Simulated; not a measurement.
# Ba3PbO, mode at q = (-0.5, -0.5, -0.5) of 14.1i cm⁻¹, pattern of space group no. 167: energy from the parent against largest atomic shift, fitted and tested on a withheld row

System: Ba3PbO, mode at q = (-0.5, -0.5, -0.5) of 14.1i cm⁻¹, pattern of space group no. 167, 6 Ba, 2 Pb and 2 O in the cell. Cell as run: a = 7.656, b = 7.656, c = 7.656 Å, angles 90.0, 60.0, 60.0°, 10 atoms. From the study “Ba3PbO (Pm-3m): following an unstable mode”.

Method: DFT PBEsol, scalar-relativistic, plane waves, PAW; PAW set soft_1. Settings shared by all rows: cutoff 420 eV, Methfessel-Paxton occupations, smearing width 0.2 eV. How so shallow a well moves with the k mesh was not tested. Each path keeps the symmetry of its pattern, so a lower phase may lie along a pattern not tried. An optical mode within 15 cm⁻¹ of zero is at the mercy of small errors in the force constants, and even its sign is uncertain. Spin-orbit coupling is left out, which can matter for the heavy elements here. A phonon run warned that its eigensolver left some bands unconverged in a pass.

Results; the value marked ? is withheld:

```tsv
largest atomic shift (Å)	energy from the parent (meV/atom)
0	0.00
0.04	-0.05
0.08	-0.17
0.14	-0.34
0.22	?
0.32	3.56
0.45	18.92
```

**Question.** Fit the rows given and predict the energy from the parent at largest atomic shift = 0.22 Å.

**Law.** Measured from the parent, where it is zero, the energy is expanded in even powers of the amplitude, as for a mode whose two signs are alike. In symbols, E = c2 u² + c4 u⁴ + c6 u⁶, with energy from the parent in meV/atom.

**Fit.** Least squares on 5 rows gives c2 = -30.2742, c4 = 659.988 and c6 = -242.436.

```tsv
largest atomic shift (Å)	computed	fit	computed − fit
0.04	-0.05	-0.047	-0.003
0.08	-0.17	-0.167	-0.003
0.14	-0.34	-0.342	0.002
0.32	3.56	3.560	0.000
0.45	18.92	18.920	0.000
```

The quadratic term is negative, so the parent is unstable along this mode; the fit's minimum lies at u = 0.152 Å, 0.35 meV/atom down.

**Prediction.** At largest atomic shift = 0.22 Å the law predicts 0.053 meV/atom. The computed value is 0.06 meV/atom, within one unit of its last digit of the prediction. The row lies between fitted rows, so this is an interpolation. The miss is of the size of the rounding of the printed values.

Measured cost of this study's runs, whether or not they are used above (PBEsol, Ba3PbO, cutoff 420 eV), all on 4 threads of Arm Neoverse V1, shared host:

| run | atoms | k-mesh | q-mesh | runs | wall time |
| --- | --- | --- | --- | --- | --- |
| SCF | 5 | 4×4×4 | – | 1 | 1.3 s |
| cell relaxation | 5 | 8×8×8 | – | 2 | 12 to 13 s each |
| DFPT phonons | 5 | 8×8×8 | – | 1 | 1.7 min |
| DFPT phonons | 5 | 8×8×8 | 2×2×2 | 3 | 6.6 to 7.7 min each |
| SCF | 5 | 8×8×8 | – | 2 | 3.3 to 4.8 s each |
| SCF | 10 | 8×8×8 | – | 13 | 14 to 31 s each |
| cell relaxation | 10 | 8×8×8 | – | 2 | 53 s to 2.7 min each |
| DFPT phonons | 10 | 8×8×8 | – | 1 | 40 min |

[Logs are printed without paths, hosts, clocks, repeated set-up lines and the standing remarks that a program may print on its own settings, such as how far it seeks lower states.]

[Hosts, paths, dates, database ids (printed as entryN), source tags and the programs' standing remarks are cut or masked in the printed files.]
